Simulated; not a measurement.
**SnS2 (layers cut from the bulk crystal): band gap by G0W0 on PBE**

How far does one-shot GW move the PBE gap of SnS2 (layers cut from the bulk crystal)?

Program: an electronic-structure code. Level of theory: PBE, then G0W0 on it, plane waves, PAW. Results are calculated unless marked as measured.

This is a report of a sequence of runs, with most program output left out.

### 1. Set-up

The cell holds 3 atoms: 2 S and 1 Sn. Its edges and angles: a = 3.676 Å, b = 3.676 Å, c = 33.000 Å, α = 90.0°, β = 90.0°, γ = 120.0°. It derives from SnS2. Vacuum lies along c.

The start is a generated structure, not a measured one. At the settings of the band run the largest force is still 0.07 eV/Å. The Coulomb interaction is cut off across the vacuum.

### 2. Relaxation

Gaps follow bond lengths, so the structure is brought to rest first.

This step: DFT, PBE-D3(BJ), plane waves, PAW; PAW set soft_1.

input.yaml

```yaml
crystal:
  lattice:
    - [3.6758468805, 0.0, 0.0]
    - [-1.8379234403, 3.1833767789, 0.0]
    - [0.0, 0.0, 33.0]
  atoms:
    - { symbol: S, position: [0.0, 0.0, 0.4557262982] }
    - { symbol: Sn, position: [0.33333333, 0.66666666, 0.5000052775] }
    - { symbol: S, position: [0.66666667, 0.33333334, 0.5442737018] }
  periodic: [true, true, false]
kpoints:
  mp_grid: { grid: [6, 6, 1] }
hamiltonian:
  xc: pbe
  dispersion: d3bj
  pseudopotentials: { kind: paw, paw: { folder: soft_1 } }
scf:
  occupations: { method: fermi_dirac, width: 0.02 }
relax:
  f_tol: 0.01
  max_steps: 100
  cell: {}
```

Run with:

```bash
$ dft run input.yaml --threads 4 --pin off --max-ram 17510MiB --backend cpu --events-out ev --progress --plain --runs-dir out
```

Elapsed: 5.6 s, on 4 threads of Arm Neoverse V1, shared host; peak memory 0.59 GiB; 18 s of CPU time.

Relaxation path:

| step | energy less that of the first step (eV) | largest force component (eV/Å) | volume (Å³) |
| --- | --- | --- | --- |
| 1 | 0.0000 | 0.2017 | 386.15 |
| 2 | 0.0047 | 0.2995 | 382.01 |
| 3 | -0.0042 | 0.0019 | 384.38 |
| 4* | -0.0042 | 0.0019 | 384.38 |

Relaxation steps marked * repeat the geometry before them on a plane-wave basis chosen anew for their cell, so energy and pressure can jump there. Relaxation step 2 was tried and not accepted.

The run keeps the 12 symmetry operations that it works with, so distortions that break them were not tested.

| cell as run | before | after | change |
| --- | --- | --- | --- |
| a (Å) | 3.676 | 3.667 | -0.2 % |
| b (Å) | 3.676 | 3.667 | -0.2 % |

The atoms that moved most (Å, along periodic axes as changes of fractional coordinates times the final cell, across vacuum about the mean position):

| atom | dx | dy | dz | length |
| --- | --- | --- | --- | --- |
| S3 | 0.000 | 0.000 | 0.022 | 0.022 |
| S1 | 0.000 | 0.000 | -0.022 | 0.022 |

The relaxed structure:

```xyz
3
Lattice="3.6674 0.0000 0.0000 -1.8337 3.1761 0.0000 0.0000 0.0000 33.0000" Properties=species:S:1:pos:R:3
S     0.0000    0.0000   15.0172
Sn    0.0000    2.1174   16.5000
S     1.8337    1.0587   17.9828
```

### 3. The PBE band structure

The cheap functional maps the bands first; the places of the edges decide which points the dearer methods must see.

This step: DFT, PBE, plane waves, PAW; PAW set soft_1.

The cell differs from the one that the last finished run ended in (c 33.000 → 29.100 Å).

input.yaml

```yaml
crystal:
  lattice:
    - [3.6673868508, 0.0, 0.0]
    - [-1.8336934254, 3.1760501783, 0.0]
    - [0.0, 0.0, 29.1]
  atoms:
    - { symbol: S, position: [0.0, 0.0, 0.4490439203] }
    - { symbol: Sn, position: [0.3333333333, 0.6666666667, 0.5] }
    - { symbol: S, position: [0.6666666667, 0.3333333333, 0.5509560797] }
  periodic: [true, true, false]
kpoints:
  mp_grid: { grid: [6, 6, 1] }
  band_path:
    path:
      - [0, 0, 0]
      - [0.5, 0, 0]
      - [0.3333333333333, 0.3333333333333, 0]
      - [0, 0, 0]
    npoints: 10
hamiltonian:
  xc: pbe
  pseudopotentials: { kind: paw, paw: { folder: soft_1 } }
scf:
  occupations: { method: fermi_dirac, width: 0.02 }
  n_extra_bands: 5
output:
  eigenvalues: true
  forces: true
  stress: true
  write_density: true
  write_potential: true
  elf: true
  volumetric_format: npy
```

Elapsed: 2.6 s, on 4 threads; peak memory 0.57 GiB; 9.3 s of CPU time.

Numbers from this step:

| Property | Result |
| --- | --- |
| filled bands | 13 |
| gap | 1.572 eV |
| valence top at | k = (0.150, 0.000, 0.000) |
| conduction bottom at | M |
| least direct gap | 1.831 eV |
| cell height | 29.10 Å |
| thickness between outer atoms | 2.966 Å |
| ionisation potential (top face) | 6.767 eV |
| electron affinity (top face) | 5.196 eV |

The gap is indirect, with the least direct gap 0.26 eV higher.

The electronic bands at the labelled points (eV, zero at the top of the highest nominally filled band):

| point | band 10 | band 11 | band 12 | band 13 | band 14 | band 15 | band 16 | band 17 |
| --- | --- | --- | --- | --- | --- | --- | --- | --- |
| Γ | -0.47 | -0.47 | -0.09 | -0.09 | 2.42 | 3.85 | 5.46 | 5.46 |
| halfway | -1.69 | -1.54 | -0.61 | -0.07 | 2.59 | 4.92 | 6.20 | 6.42 |
| M | -2.21 | -2.01 | -0.51 | -0.26 | 1.57 | 4.78 | 6.32 | 6.35 |
| halfway | -3.01 | -2.31 | -0.72 | -0.46 | 2.32 | 5.79 | 6.18 | 6.66 |
| K | -3.53 | -3.12 | -0.64 | -0.64 | 2.66 | 6.13 | 6.13 | 7.54 |
| halfway | -2.65 | -1.26 | -0.80 | -0.34 | 2.89 | 5.58 | 5.93 | 6.34 |
| Γ | -0.47 | -0.47 | -0.09 | -0.09 | 2.42 | 3.85 | 5.46 | 5.46 |

Valence density in the ca plane at fractional y = 0.000, with atoms of S within 0.2 Å of it. It is the smooth field of the valence electrons, not physical close to the nuclei.

Values in units of 1e-1 e/Å³, 6 rows by 16 columns, each cell a mean:
```
0.0 0.0 0.0 0.0 0.0 0.2 5.4 9.3 4.4 0.7 0.4 0.1 0.0 0.0 0.0 0.0
0.0 0.0 0.0 0.0 0.0 0.1 1.7 5.0 2.7 1.8 1.6 0.4 0.0 0.0 0.0 0.0
0.0 0.0 0.0 0.0 0.0 0.0 0.3 1.2 2.6 3.8 3.6 0.8 0.0 0.0 0.0 0.0
0.0 0.0 0.0 0.0 0.0 0.0 0.5 1.7 2.5 3.3 3.1 0.7 0.0 0.0 0.0 0.0
0.0 0.0 0.0 0.0 0.0 0.1 2.7 7.4 3.2 1.3 1.1 0.3 0.0 0.0 0.0 0.0
0.0 0.0 0.0 0.0 0.0 0.3 6.3 7.8 4.8 0.6 0.3 0.1 0.0 0.0 0.0 0.0
```
Columns run along c (16.0 Å, from fractional 0.20 to 0.75 of the cell), rows up along a (3.7 Å). Atoms in or near the plane, at fractional coordinates: S at (0.45, 0.00).

Electrostatic potential energy in the ca plane at fractional y = 0.000, with atoms of S within 0.2 Å of it. With pseudopotentials it is smooth inside the atoms' cores, unlike the true potential.

Ten even steps from '0' (-28 eV) to '9' (0 eV), each cell a mean:
```
99999999999999999710002788899999999999999999
99999999999999999851015788889999999999999999
99999999999999999986667777888899999999999999
99999999999999999998887656777899999999999999
99999999999999999999886545677789999999999999
99999999999999999999886545677889999999999999
99999999999999999998777666788899999999999999
99999999999999999973246778888999999999999999
99999999999999999820003788899999999999999999
99999999999999999700001788999999999999999999
```
Columns run along c (16.0 Å, from fractional 0.20 to 0.75 of the cell; values clipped at the 3rd and 97th percentile), rows up along a (3.7 Å). Atoms in or near the plane, at fractional coordinates: S at (0.45, 0.00).

### 4. The quasiparticle correction

G0W0 replaces the xc potential by the self-energy, built once from these orbitals. Only a window of levels is corrected, while the sums run over the empty bands that the input names. This step takes PAW set soft_1 files.

This step: G0W0 on PBE, plane waves, PAW; PAW set soft_1.

input.yaml, the sections that differ from step 3:

```yaml
kpoints:
  mp_grid: { grid: [6, 6, 1] }
scf:
  occupations: { method: fixed }
  convergence: { dr2_threshold: 1.0e-10 }
gw:
  n_empty_bands: 403
  ecut_chi: 65.0
  qp_bands: [v2, c2]
  qp_kpoints: band_edges
  screening: { model: contour_deformation }
# crystal, hamiltonian: as in step 3
# output: removed
```

Wall time 1.7 min (4 threads); peak memory 2.3 GiB.

Numbers from this step:

```
bands summed                                 : 416
plane waves in the screening matrix          : 429
q-points in the mesh                         : 36
G0W0 gap on the mesh                         : 2.853 eV
k of the valence top                         : 0, 0.1667, 0
k of the conduction bottom                   : 0, -0.5, 0
starting gap on the mesh                     : 1.576 eV
Z at the valence top                         : 0.7322
Z at the conduction bottom                   : 0.7674
least direct G0W0 gap on the computed points : 3.146 eV
```

The gap on the mesh goes from 1.58 eV to 2.85 eV, a correction of +1.28 eV. Between the two edge states, bare exchange in place of the xc potential would open the gap by 5.99 eV, and correlation takes back 4.72 eV.

Limits: finite bands, cutoff and mesh; coarse mesh for a sheet; no spin-orbit coupling. v1 is the top filled band, c1 the lowest empty one. Levels before and after the correction, in eV, zero at the valence-band top of each column:

|  | conduction bottom | valence top |
| --- | --- | --- |
| Kohn-Sham | 1.58 | 0.00 |
| G0W0 | 2.85 | 0.00 |

|  | level | occupation | energy (eV) |
| --- | --- | --- | --- |
| Kohn-Sham | (0 0.167 0) v2 | 2 | -0.717 |
| Kohn-Sham | (0 0.167 0) v1 | 2 | 0.000 |
| Kohn-Sham | (0 0.167 0) c1 | 0 | 2.948 |
| Kohn-Sham | (0 0.167 0) c2 | 0 | 4.694 |
| Kohn-Sham | (0 -0.5 0) v2 | 2 | -0.501 |
| Kohn-Sham | (0 -0.5 0) v1 | 2 | -0.254 |
| Kohn-Sham | (0 -0.5 0) c1 | 0 | 1.576 |
| Kohn-Sham | (0 -0.5 0) c2 | 0 | 4.786 |
| G0W0 | (0 0.167 0) v2 | 2 | -0.892 |
| G0W0 | (0 0.167 0) v1 | 2 | 0.000 |
| G0W0 | (0 0.167 0) c1 | 0 | 4.353 |
| G0W0 | (0 0.167 0) c2 | 0 | 5.910 |
| G0W0 | (0 -0.5 0) v2 | 2 | -0.644 |
| G0W0 | (0 -0.5 0) v1 | 2 | -0.293 |
| G0W0 | (0 -0.5 0) c1 | 0 | 2.853 |
| G0W0 | (0 -0.5 0) c2 | 0 | 6.000 |

The parts of the quasiparticle energy at the two band edges (eV; QP = start + Σx + Σc − Vxc):

| run | edge | start | Σx | Σc | Vxc | Z | QP |
| --- | --- | --- | --- | --- | --- | --- | --- |
| G0W0 | valence top | -6.77 | -18.21 | 1.87 | -15.84 | 0.73 | -7.27 |
| G0W0 | conduction bottom | -5.20 | -10.56 | -2.84 | -14.18 | 0.77 | -4.41 |

The mesh misses an edge: the PBE gap is 1.58 eV on it and 1.57 eV over path and its own mesh together. Taking the shift of +1.28 eV as rigid gives 2.85 eV for the zone.

### 5. Spin-orbit coupling

Spin-orbit coupling can split or shift the edges; a non-collinear run measures by how much.

This step: DFT, PBE with spin-orbit coupling, plane waves, PAW; PAW set soft_1.

input.yaml

```yaml
crystal:
  lattice:
    - [3.6673868508, 0.0, 0.0]
    - [-1.8336934254, 3.1760501783, 0.0]
    - [0.0, 0.0, 29.1]
  atoms:
    - { symbol: S, position: [0.0, 0.0, 0.4490439203] }
    - { symbol: Sn, position: [0.3333333333, 0.6666666667, 0.5] }
    - { symbol: S, position: [0.6666666667, 0.3333333333, 0.5509560797] }
  periodic: [true, true, false]
kpoints:
  mp_grid: { grid: [6, 6, 1] }
  band_path:
    path:
      - [0.0, 0.0, 0.0]
      - [0.5, 0.0, 0.0]
      - [0.3333333333, 0.3333333333, 0.0]
      - [0.15, 0.0, 0.0]
    npoints: 1
hamiltonian:
  xc: pbe
  pseudopotentials: { kind: paw_fr, paw: { folder: soft_1 } }
scf:
  occupations: { method: fixed }
  n_extra_bands: 10
magnetization:
  noncollinear: true
  spin_orbit: true
output:
  eigenvalues: true
  forces: true
  stress: true
```

It took 8.2 s on 4 threads; peak memory 1.1 GiB; 31 s of CPU time.

This step gave:

| Item | Value |
| --- | --- |
| gap | 1.575 eV |
| valence top at | k = (0.150, 0.000, 0.000) |
| conduction bottom at | M |
| least direct gap | 1.833 eV |
| cell height | 29.10 Å |
| thickness between outer atoms | 2.966 Å |
| ionisation potential (top face) | 6.765 eV |
| electron affinity (top face) | 5.190 eV |

The gap is that of PBE.

With spin-orbit coupling the PBE gap goes from 1.572 eV to 1.575 eV, a change of +0.003 eV, read at the same corners and edge points and on the mesh. Added to the G0W0 gap, 2.848 eV (2.853 eV on the mesh, less 0.004 eV for edges off it), it gives 2.852 eV.

### 6. Outcome

```
PBE gap                              : 1.57 eV, indirect
G0W0 gap on the mesh                 : 2.85 eV, from k = (0.000, 0.167, 0.000) to k = (0.000, -0.500, 0.000)
G0W0 gap over the zone (rigid shift) : 2.85 eV
with the spin-orbit change           : 2.85 eV
GW settings                          : 6×6×1 mesh, 403 empty bands, screening to 65 eV, PAW set soft_1 files
known limits                         : not at the basis limit; coarse mesh for a sheet
```

The correction moves the gap on the mesh from 1.58 eV to 2.85 eV (+1.28 eV): the valence edge shifts by −0.50 eV and the conduction edge by +0.78 eV on the run's own scale; in a sheet such absolute shifts are far from their band limit. Z is 0.73 and 0.77 at the edges, as usual for well-defined quasiparticles. The GW step took 1.7 min, about 39 times the 2.6 s of the PBE step. The run is at finite bands, cutoff and mesh; with a second rung (179 bands and 36 eV gave 2.87 eV, 416 bands and 65 eV 2.85 eV), a line in one over the bands estimates the limit at 2.84 eV on this mesh. The mesh in the plane is coarse for a sheet; gap and any exciton binding can still move on denser ones.

[Paths, hosts, dates, memory and timing lines, banners, echoed tables and standing remarks are left out of the program output.]

[Logs are printed without paths, hosts, clocks, repeated set-up lines and the standing remarks that a program may print on its own settings, such as how far it seeks lower states.]

[Runs of the session that timed out or met a known fault of the program may be left out.]

[Cells called generated may have been cut or substituted from an entry of the Crystallography Open Database or the Materials Project.]

[Hosts, paths, dates, database ids (printed as entryN), source tags and the programs' standing remarks are cut or masked in the printed files.]
